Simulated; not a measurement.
**O_N in AlN (P6_3mc), charge −1**

Wanted: the geometry of O_N at charge −1 in AlN (P6_3mc), and the states that it brings. We take a cell of 72 host atoms with 1 N taken out and 1 O put in.

Main program and level: unnamed code; plane-wave PAW DFT, r2SCAN and HSE06; relaxation and single points of a defect supercell at fixed charge in a uniform background.

### 1. The starting structure

The cell holds 72 atoms: 36 Al, 35 N and 1 O. Cell: a = 9.320 Å, b = 9.320 Å, c = 9.956 Å, α = 90.0°, β = 90.0°, γ = 120.0°. It derives from AlN (space group P6_3mc). Nearest the centre at fractional (0.556, 0.444, 0.440): O35 at 0.00 Å, Al26 at 1.89 Å, Al58 at 1.89 Å, Al34 at 1.89 Å, Al33 at 1.90 Å, N28 at 3.07 Å, N32 at 3.07 Å, N60 at 3.07 Å. The cell carries charge −1.

Structure file:

```xyz
72
Lattice="9.3196 0.0000 0.0000 -4.6598 8.0710 0.0000 0.0000 0.0000 9.9565" Properties=species:S:1:pos:R:3 pbc="T T T"
Al    1.5533    0.8968    2.4852
Al    0.0000    1.7936    4.9743
N     1.5533    0.8968    4.3848
N     0.0000    1.7936    1.8957
Al    1.5533    0.8968    7.4634
Al    0.0000    1.7936    9.9525
N     1.5533    0.8968    9.3631
N     0.0000    1.7936    6.8739
Al    0.0000    3.5871    2.4852
Al   -1.5533    4.4839    4.9743
N     0.0000    3.5871    4.3848
N    -1.5533    4.4839    1.8957
Al    0.0000    3.5871    7.4634
Al   -1.5533    4.4839    9.9525
N     0.0000    3.5871    9.3631
N    -1.5533    4.4839    6.8739
Al   -1.5533    6.2774    2.4852
Al   -3.1065    7.1742    4.9743
N    -1.5533    6.2774    4.3848
N    -3.1065    7.1742    1.8957
Al   -1.5533    6.2774    7.4634
Al   -3.1065    7.1742    9.9525
N    -1.5533    6.2774    9.3631
N    -3.1065    7.1742    6.8739
Al    4.6598    0.8968    2.4852
Al    3.1065    1.7936    4.9743
N     4.6598    0.8968    4.3848
N     3.1065    1.7936    1.8957
Al    4.6598    0.8968    7.4634
Al    3.1065    1.7936    9.9525
N     4.6598    0.8968    9.3631
N     3.1065    1.7936    6.8739
Al    3.1065    3.5871    2.4852
Al    1.5533    4.4839    4.9743
O     3.1065    3.5871    4.3848
N     1.5533    4.4839    1.8957
Al    3.1065    3.5871    7.4634
Al    1.5533    4.4839    9.9525
N     3.1065    3.5871    9.3631
N     1.5533    4.4839    6.8739
Al    1.5533    6.2774    2.4852
Al    0.0000    7.1742    4.9743
N     1.5533    6.2774    4.3848
N     0.0000    7.1742    1.8957
Al    1.5533    6.2774    7.4634
Al    0.0000    7.1742    9.9525
N     1.5533    6.2774    9.3631
N     0.0000    7.1742    6.8739
Al    7.7663    0.8968    2.4852
Al    6.2130    1.7936    4.9743
N     7.7663    0.8968    4.3848
N     6.2130    1.7936    1.8957
Al    7.7663    0.8968    7.4634
Al    6.2130    1.7936    9.9525
N     7.7663    0.8968    9.3631
N     6.2130    1.7936    6.8739
Al    6.2130    3.5871    2.4852
Al    4.6598    4.4839    4.9743
N     6.2130    3.5871    4.3848
N     4.6598    4.4839    1.8957
Al    6.2130    3.5871    7.4634
Al    4.6598    4.4839    9.9525
N     6.2130    3.5871    9.3631
N     4.6598    4.4839    6.8739
Al    4.6598    6.2774    2.4852
Al    3.1065    7.1742    4.9743
N     4.6598    6.2774    4.3848
N     3.1065    7.1742    1.8957
Al    4.6598    6.2774    7.4634
Al    3.1065    7.1742    9.9525
N     4.6598    6.2774    9.3631
N     3.1065    7.1742    6.8739
```

Known beforehand: the electronic dielectric constant, (4.49, 4.49, 4.72), and the static one, (8.15, 8.15, 9.65), computed on the host (DFPT, PBEsol, on the r2SCAN cell), and a cell off the functional's own equilibrium shifts the ionic part.

The cell's shortest repeat is 9.3 Å.

### 2. Relaxation, r2SCAN

Each atom starts 0.05 Å or so off its site in a random direction: a symmetric start keeps its symmetry, and would miss off-centre moves and Jahn–Teller distortions. Forces are taken at one point at (¼, ¼, ¼). The cell holds 1 electron more than the neutral one, with a uniform background that keeps it neutral on the whole.

Contents of qm1.relax/input.yaml:

```yaml
crystal:
  lattice:
    - [3.10652185, 3.0e-08, 0.0]
    - [-1.55326095, 2.69032682, 0.0]
    - [0.0, 0.0, 4.97823886]
  atoms:
    - { symbol: Al, position: [0.666667, 0.333333, 0.499203] }
    - { symbol: Al, position: [0.333333, 0.666667, 0.999203] }
    - { symbol: "N", position: [0.666667, 0.333333, 0.880797] }
    - { symbol: "N", position: [0.333333, 0.666667, 0.380797] }
  supercell: [3, 3, 2]
  defects: [{ substitution: { at: 34, symbol: O } }]
total_charge: -1
basis:
  ecutwfc: 500
  xc_grid: 2
hamiltonian:
  xc: r2scan
  pseudopotentials: { kind: paw, paw: { folder: soft_1 } }
kpoints:
  mp_grid: { grid: [1, 1, 1], shift: [0.25, 0.25, 0.25] }
scf:
  occupations: { method: fixed }
  max_iter: 100
output:
  forces: true
  charged_corrections:
    epsilon: [4.49, 4.49, 4.72]
    static_epsilon: [8.15, 8.15, 9.65]
    defect_position: [0.555556, 0.444444, 0.440398]
relax:
  f_tol: 0.02
  max_steps: 60
  random_displacement: { amplitude: 0.05, seed: 2517 }
checkpoint:
  write: "../qm1.relax.run"
  compress: false
  write_wavefunctions: true
  write_every: 100000
```

Started as:

```
$ dft run input.yaml --threads 8 --pin off --max-ram 18841MiB --backend cpu --events-out ev --progress --plain --runs-dir out
```

Numbers of over 12 decimals in the logs are rounded to 6 here.

Output:

```text
[... repeated set-up lines and file paths are left out, and long positions are rounded to six places ...]
Engine: dft, aarch64-unknown-linux-gnu
Pseudopotentials: kind: paw
Pseudopotential: Al, paw, valence charge 3, recommended cutoff 500 eV (meta_gga), soft_1/Al.paw
Pseudopotential: N, paw, valence charge 5, recommended cutoff 500 eV (meta_gga), soft_1/N.paw
Pseudopotential: O, paw, valence charge 6, recommended cutoff 500 eV (meta_gga), soft_1/O.paw
Functional definition: r2SCAN
  parameter k0 = 0.174
  parameter k1 = 0.065
  parameter a1 = 4.9479
  exchange = r2scan_x(k0 = k0, k1 = k1, a1 = a1)
  correlation = r2scan_c
Crystal: 72 atoms, lattice volume = 748.907 Å³
Basis set: ecut = 500 eV, 18913 PW (Γ), exchange–correlation on 144×144×150 points (8 copies of the dense FFT grid, shifted against one another)
Bands: 217, of which v1, the nominal top of the filled ones, is band 145 counted from 1 (144 counted from 0)
Symmetry: 1 space group operations
k-points: 1
Non-local potential: Al, projectors of the file, l = 0: 2, l = 1: 2, l = 2: 1
Non-local potential: N, projectors of the file, l = 0: 2, l = 1: 2, l = 2: 1
Non-local potential: O, projectors of the file, l = 0: 2, l = 1: 2, l = 2: 1
PAW form: soft (Blöchl's): semilocal exchange-correlation on the pseudo side does not see the compensation charge
PAW frozen core: Al, regenerated for the run's functional (the file was generated under x = pbe(κ = 0.804, μ = 0.219515), c = pbe(β = 0.066725))
PAW frozen core: N, regenerated for the run's functional (the file was generated under x = pbe(κ = 0.804, μ = 0.219515), c = pbe(β = 0.066725))
PAW frozen core: O, regenerated for the run's functional (the file was generated under x = pbe(κ = 0.804, μ = 0.219515), c = pbe(β = 0.066725))
PAW one-centre angular grid: Al, 302 points (default); XC on 160 Gauss nodes
PAW one-centre angular grid: N, 302 points (default); XC on 160 Gauss nodes
PAW one-centre angular grid: O, 302 points (default); XC on 160 Gauss nodes
Initial density: superposition of atomic densities (chi_scale 0.1, normalization cell, long waves kept (reshape's long-wave potential 0.19 eV rms))
Initial wavefunctions: pseudopotential atomic-orbital guess
Functional: x = r2scan, c = r2scan; τ floored in thin density (d = 2e-4 eV/Å³)
SCF iter   1: F=—  HF=-33628.983132 eV  |F-HF|=—  |Δ(HF+E_count)|=         —  Δρ=1.33e-1  dr2=1.68e2  dr2_τ=1.92e1  ethr=3.10e-3  ⟨swp⟩=4.0  Hψ=688  notcnv=0  defer=68
preconditioner: auto → Resta (q_TF=auto, 2.329 Å⁻¹)  ε∞=3.3  [insulator: Δε(μ)=0.710 eV  Ē_g=15.266 eV  n_scr=156 (ndim 8)  ℏωp=23.1 eV  f_vac=0.000  ε∞_Penn≈3.3]
SCF iter   2: F=—  HF=-33588.457236 eV  |F-HF|=—  |Δ(HF+E_count)|=    4.05e1  Δρ=4.72e-2  dr2=1.10e1  dr2_τ=3.81e0  ethr=3.10e-3  ⟨swp⟩=4.0  Hψ=475  notcnv=0  defer=66
SCF iter   3: F=—  HF=-33591.895351 eV  |F-HF|=—  |Δ(HF+E_count)|=    3.44e0  Δρ=2.44e-2  dr2=2.88e0  dr2_τ=1.66e-1  ethr=3.10e-3  ⟨swp⟩=2.0  Hψ=376  notcnv=0  defer=66
SCF iter   4: F=—  HF=-33592.316352 eV  |F-HF|=—  |Δ(HF+E_count)|=   4.21e-1  Δρ=8.57e-3  dr2=5.61e-1  dr2_τ=6.15e-2  ethr=9.93e-4  ⟨swp⟩=3.0  Hψ=303  notcnv=0  defer=70
SCF iter   5: F=—  HF=-33592.213508 eV  |F-HF|=—  |Δ(HF+E_count)|=   1.03e-1  Δρ=1.57e-3  dr2=1.38e-2  dr2_τ=1.47e-3  ethr=1.93e-4  ⟨swp⟩=2.0  Hψ=372  notcnv=0  defer=70
SCF iter   6: F=—  HF=-33592.214890 eV  |F-HF|=—  |Δ(HF+E_count)|=   1.38e-3  Δρ=4.91e-4  dr2=2.32e-3  dr2_τ=1.78e-4  ethr=4.75e-6  ⟨swp⟩=3.0  Hψ=263  notcnv=0  defer=70
SCF iter   7: F=—  HF=-33592.214443 eV  |F-HF|=—  |Δ(HF+E_count)|=   4.48e-4  Δρ=1.65e-4  dr2=2.26e-4  dr2_τ=1.80e-5  ethr=7.98e-7  ⟨swp⟩=2.0  Hψ=364  notcnv=0  defer=70
SCF iter   8: F=—  HF=-33592.214446 eV  |F-HF|=—  |Δ(HF+E_count)|=   3.49e-6  Δρ=3.90e-5  dr2=1.02e-5  dr2_τ=1.66e-6  ethr=7.79e-8  ⟨swp⟩=2.0  Hψ=296  notcnv=0  defer=70
SCF iter   9: F=-33592.214446 eV  HF=-33592.214446 eV  |F-HF|=4.46e-7  |Δ(HF+E_count)|=   5.10e-8  Δρ=1.39e-5  dr2=1.42e-6  dr2_τ=1.61e-7  ethr=3.45e-9  ⟨swp⟩=4.0  Hψ=512  notcnv=0
SCF 1 converged in 9 iterations: F = -33592.214446 eV  dr2 = 1.42e-6
  greatest PAW one-centre occupation: 0.889 electrons in one spin orbital (limit 2), on the O atom at site 34 (counted from 0), in its partial waves of l = 0
relax step   1: F+E_penalty+E_count = -33592.21444575 eV  Δ(F+E_penalty+E_count) = +0.000e0 eV  max|allowed force component| = 2.232e0 eV/Å  Δτ_max = 0.0000 Å  (9 SCF iters, dr2 threshold 1.00e-5 eV, accepted)
[... the SCF cycles and remarks between the steps are left out from here to the last step ...]
relax step   2: F+E_penalty+E_count = -33593.64971815 eV  Δ(F+E_penalty+E_count) = -1.435e0 eV  max|allowed force component| = 1.288e0 eV/Å  Δτ_max = 0.0539 Å  (6 SCF iters, dr2 threshold 1.00e-4 eV, accepted)
relax step   3: F+E_penalty+E_count = -33594.77476266 eV  Δ(F+E_penalty+E_count) = -1.125e0 eV  max|allowed force component| = 2.467e0 eV/Å  Δτ_max = 0.1337 Å  (6 SCF iters, dr2 threshold 1.00e-4 eV, accepted)
relax step   4: F+E_penalty+E_count = -33595.22313090 eV  Δ(F+E_penalty+E_count) = -4.484e-1 eV  max|allowed force component| = 1.812e0 eV/Å  Δτ_max = 0.1754 Å  (6 SCF iters, dr2 threshold 1.00e-4 eV, accepted)
relax step   5: F+E_penalty+E_count = -33595.55512291 eV  Δ(F+E_penalty+E_count) = -3.320e-1 eV  max|allowed force component| = 6.662e-1 eV/Å  Δτ_max = 0.0984 Å  (5 SCF iters, dr2 threshold 1.00e-4 eV, accepted)
relax step   6: F+E_penalty+E_count = -33595.56823745 eV  Δ(F+E_penalty+E_count) = -1.311e-2 eV  max|allowed force component| = 1.330e0 eV/Å  Δτ_max = 0.2000 Å  (6 SCF iters, dr2 threshold 6.00e-5 eV, accepted)
relax step   7: F+E_penalty+E_count = -33595.75971920 eV  Δ(F+E_penalty+E_count) = -1.915e-1 eV  max|allowed force component| = 5.389e-1 eV/Å  Δτ_max = 0.0778 Å  (5 SCF iters, dr2 threshold 1.00e-4 eV, accepted)
relax step   8: F+E_penalty+E_count = -33595.89344104 eV  Δ(F+E_penalty+E_count) = -1.337e-1 eV  max|allowed force component| = 3.044e-1 eV/Å  Δτ_max = 0.1946 Å  (6 SCF iters, dr2 threshold 4.77e-5 eV, accepted)
relax step   9: F+E_penalty+E_count = -33595.90828205 eV  Δ(F+E_penalty+E_count) = -1.484e-2 eV  max|allowed force component| = 6.932e-1 eV/Å  Δτ_max = 0.1865 Å  (6 SCF iters, dr2 threshold 1.52e-5 eV, accepted)
relax step  10: F+E_penalty+E_count = -33595.74372275 eV  Δ(F+E_penalty+E_count) = +1.646e-1 eV  max|allowed force component| = 1.013e0 eV/Å  Δτ_max = 0.2000 Å  (6 SCF iters, dr2 threshold 1.00e-4 eV, rejected (line search))
relax step  11: F+E_penalty+E_count = -33595.93804348 eV  Δ(F+E_penalty+E_count) = -2.976e-2 eV  max|allowed force component| = 5.584e-1 eV/Å  Δτ_max = 0.1000 Å  (8 SCF iters, accepted)
relax step  12: F+E_penalty+E_count = -33595.96946449 eV  Δ(F+E_penalty+E_count) = -3.142e-2 eV  max|allowed force component| = 1.486e-1 eV/Å  Δτ_max = 0.0389 Å  (4 SCF iters, dr2 threshold 1.00e-4 eV, accepted)
relax step  13: F+E_penalty+E_count = -33595.97096185 eV  Δ(F+E_penalty+E_count) = -1.497e-3 eV  max|allowed force component| = 8.072e-2 eV/Å  Δτ_max = 0.0093 Å  (5 SCF iters, dr2 threshold 1.56e-6 eV, accepted)
relax step  14: F+E_penalty+E_count = -33595.97134608 eV  Δ(F+E_penalty+E_count) = -3.842e-4 eV  max|allowed force component| = 1.910e-2 eV/Å  Δτ_max = 0.0031 Å  (4 SCF iters, dr2 threshold 4.61e-7 eV, accepted)
iter 1 solved again at ethr=6.99e-11 eV; its pass at ethr=3.10e-3 eV (dr2=2.03e-7 eV) is discarded
SCF iter   1: F=—  HF=-33595.971346 eV  |F-HF|=—  |Δ(HF+E_count)|=         —  Δρ=6.14e-6  dr2=2.03e-7  dr2_τ=1.39e-8  ethr=6.99e-11  ⟨swp⟩=1.0  Hψ=500  notcnv=0  defer=65
SCF iter   2: F=-33595.971346 eV  HF=-33595.971346 eV  |F-HF|=2.12e-8  |Δ(HF+E_count)|=   4.98e-8  Δρ=3.49e-6  dr2=6.59e-8  dr2_τ=3.12e-9  ethr=3.45e-11  ⟨swp⟩=2.0  Hψ=519  notcnv=0
SCF 15 converged in 2 iterations: F = -33595.971346 eV  dr2 = 6.59e-8
relax step  15: F+E_penalty+E_count = -33595.97134612 eV  Δ(F+E_penalty+E_count) = -4.304e-8 eV  max|allowed force component| = 1.918e-2 eV/Å  Δτ_max = 0.0000 Å  (2 SCF iters, accepted)
NSCF: frozen V_eff on 1 k-points
the band table was solved once a step of the walk had ended and its energy, with any forces and stress, was formed, with the checks that follow a solve (1165 applications of the Hamiltonian). They found nothing against the state; [...]
iter 1 solved again at ethr=2.27e-11 eV; its pass at ethr=3.10e-3 eV (dr2=6.59e-8 eV) is discarded
SCF iter   1: F=—  HF=-33595.971346 eV  |F-HF|=—  |Δ(HF+E_count)|=         —  Δρ=3.49e-6  dr2=6.59e-8  dr2_τ=3.11e-9  ethr=2.27e-11  ⟨swp⟩=1.0  Hψ=604  notcnv=0
SCF iter   2: F=-33595.971346 eV  HF=-33595.971346 eV  |F-HF|=9.98e-9  |Δ(HF+E_count)|=   1.81e-8  Δρ=2.07e-6  dr2=2.52e-8  dr2_τ=8.95e-10  ethr=2.27e-11  ⟨swp⟩=3.0  Hψ=511  notcnv=0
SCF 16 converged in 2 iterations: F = -33595.971346 eV  dr2 = 2.52e-8
NSCF: frozen V_eff on 1 k-points
the band table was solved once a step of the walk had ended and its energy, with any forces and stress, was formed, with the checks that follow a solve (795 applications of the Hamiltonian). They found nothing against the state; [...]
SCF converged after 2 iterations
Free energy (F): -33595.971346 eV
Harris-Foulkes:  -33595.971346 eV  (|F-HF|=9.98e-9)
Internal energy: -33595.971346 eV  (E = F + TS)
E sigma→0 (E₀):  -33595.971346 eV
Fermi energy:    10.057210 eV
--- Per-component energies (eV) ---
  E_band       = 408.933856
  E_kinetic    = 5740.042640
  E_local      = -7818.247629  (includes V_loc(G=0)·N_el)
  E_nonlocal   = 1590.808446
  E_hartree    = 2928.911882
  E_xc         = -3489.675268
  E_vxc        = -4278.769086  (∫ρ·V_xc dr)
  E_paw        = -21816.087696  (= ΣΔE_a)
  E_vpaw       = -911.847548  (= ΣTr[D̂ρ^β])
  E_aug_tail   = 0.000654  (compensation charges beyond the density's cutoff)
  E_vtau       = 229.122718  (kinetic-family band-sum trace: ∫τ·v_τ [+ j·A + Jᵃ·Aᵃ] dr)
  E_ewald      = -10728.493775
  E_core_change = -3.230601  (= ΣΔE_core)
  E_smearing   = -0.000000  (= −TS)
  E_closure    = 0.000000  (closes the sum)
  E_deformation_potential = -17.226904  (in the stress; not in F)
  Σ components = -33595.971346   (vs F -33595.971346, Δ=0.00e0)
--- Forces (eV/Å), atoms counted from 1 ---
  atom   1  Al    -0.00514288    -0.00223648     0.00237492
  atom   2  Al     0.00046364     0.00264881    -0.00189633
  [... 23 atoms left out ...]
  atom  26  Al    -0.00621736    -0.00529541    -0.00565310
  [... 1 atom left out ...]
  atom  28  N      0.00231837     0.00336402     0.00233064
  [... 3 atoms left out ...]
  atom  32  N      0.00105473    -0.00013666    -0.00499976
  atom  33  Al     0.00451218     0.00535151    -0.00907308
  atom  34  Al     0.00405111     0.00039788    -0.00301136
  atom  35  O      0.00807236    -0.00179180     0.01870052
  [... 4 atoms left out ...]
  atom  40  N     -0.00434403    -0.00062299    -0.00017360
  [... 17 atoms left out ...]
  atom  58  Al    -0.00771696    -0.00106780    -0.00501525
  [... 1 atom left out ...]
  atom  60  N     -0.00031644     0.00041813    -0.00146229
  [... 3 atoms left out ...]
  atom  64  N      0.00309143    -0.00044048     0.00032663
  [... 8 atoms left out ...]
  max |Σ_I F_I| component: 3.52e-2 eV/Å
--- Charged-cell corrections in eV (Makov–Payne, q = -1.000 e, ε = [8.150, 8.150, 9.650]) ---
  F (periodic)     = -33595.971346  (uncorrected; the corrections below are reported, never added to it)
  E_corr1          = +0.262777  (monopole, q²α_M/2ε̄L, of the cell on which ε is isotropic)
  F Makov-Payne    = -33595.708569  (F + E_corr1; no measured alignment; for a localised charge, not one spread in a band: unchecked)
  no potential alignment in this run, which stands beside a crystal: run the host's input off dft write-host-input, and read the two finished runs by dft place-levels (neither reads a slab, a wire or a sheet, whose cell leaves a vacuum)
--- Band table (eV) ---
  k-point 0: bands = ["-12.0057", "-8.7590", "-8.4824", "-8.3933", [... 209 left out ...] "17.8119", "17.8714", "18.1282", "18.2054"]
--- Relaxed structure (15 steps of the walk, 14 accepted, 0 SCFs on fresh bases) ---
  F+E_penalty+E_count = -33595.97134612 eV   max|allowed force component| = 1.918e-2 eV/Å
  atoms:
    - { symbol: Al, position: [0.224588, 0.112641, 0.252895] }
    - { symbol: Al, position: [0.111223, 0.222698, 0.499197] }
    [... 23 atoms left out ...]
    - { symbol: Al, position: [0.450868, 0.234636, 0.498988] }
    [... 1 atom left out ...]
    - { symbol: N, position: [0.441684, 0.214212, 0.179183] }
    [... 3 atoms left out ...]
    - { symbol: N, position: [0.443526, 0.220277, 0.692246] }
    - { symbol: Al, position: [0.543596, 0.438722, 0.225584] }
    - { symbol: Al, position: [0.452133, 0.550289, 0.499296] }
    - { symbol: O, position: [0.466329, 0.399820, 0.389169] }
    [... 4 atoms left out ...]
    - { symbol: N, position: [0.443377, 0.557080, 0.692536] }
    [... 17 atoms left out ...]
    - { symbol: Al, position: [0.773377, 0.554434, 0.518496] }
    [... 1 atom left out ...]
    - { symbol: N, position: [0.772874, 0.553237, 0.189363] }
    [... 3 atoms left out ...]
    - { symbol: N, position: [0.796941, 0.565388, 0.709286] }
    [... 8 atoms left out ...]
```

It took 1.7 min on 8 threads of Arm Neoverse V1, shared host; peak memory 1.7 GiB; 12 min of CPU time.

Step by step:

| step | energy less that of the first step (eV) | largest force component (eV/Å) |
| --- | --- | --- |
| 1 | 0.0000 | 2.2323 |
| 2 | -1.4353 | 1.2877 |
| 3 | -2.5603 | 2.4667 |
| 4 | -3.0087 | 1.8121 |
| 5 | -3.3407 | 0.6662 |
| 6 | -3.3538 | 1.3297 |
| 7 | -3.5453 | 0.5389 |
| 8 | -3.6790 | 0.3044 |
| 9 | -3.6938 | 0.6932 |
| 10 | -3.5293 | 1.0135 |
| 11 | -3.7236 | 0.5584 |
| 12 | -3.7550 | 0.1486 |
| 13 | -3.7565 | 0.0807 |
| 14 | -3.7569 | 0.0191 |
| 15 | -3.7569 | 0.0192 |

Relaxation step 10 was tried and not accepted.

The atoms that moved most (Å, from the sites as typed, ahead of the random displacement, the mean shift of all atoms taken out):

| atom | dx | dy | dz | length |
| --- | --- | --- | --- | --- |
| O35 | -0.619 | -0.362 | -0.505 | 0.877 |
| Al33 | -0.080 | -0.048 | -0.234 | 0.252 |
| N64 | 0.138 | 0.077 | 0.193 | 0.249 |
| Al58 | -0.031 | -0.011 | 0.193 | 0.196 |
| Al37 | 0.064 | 0.039 | -0.132 | 0.152 |
| N28 | 0.017 | -0.067 | -0.107 | 0.127 |
| N36 | -0.044 | 0.043 | -0.107 | 0.124 |
| Al34 | 0.101 | -0.045 | 0.002 | 0.111 |

The largest force component ends at 0.0192 eV/Å, within the tolerance of 0.02 eV/Å. The energy fell by 3.76 eV, counted from the randomly displaced start.

Neighbours of O35 at the end:

| atom | distance (Å) |
| --- | --- |
| Al33 | 1.744 |
| Al26 | 1.834 |
| Al34 | 1.836 |
| N3 | 2.600 |
| N11 | 2.602 |
| N28 | 2.649 |
| N36 | 2.651 |
| Al58 | 2.793 |
| Al1 | 2.837 |
| Al9 | 2.839 |

(Continued in part 2 of 2.)

[Logs are printed without paths, hosts, clocks, repeated set-up lines and the standing remarks that a program may print on its own settings, such as how far it seeks lower states.]

[Hosts, paths, dates, database ids (printed as entryN), source tags and the programs' standing remarks are cut or masked in the printed files.]

[A defect's name tells the site on which it was built; relaxed atoms can leave that site.]

[For some hosts the program warned that the k-mesh of the response run may be too coarse for force constants and the static dielectric constant; such warnings are not shown here.]
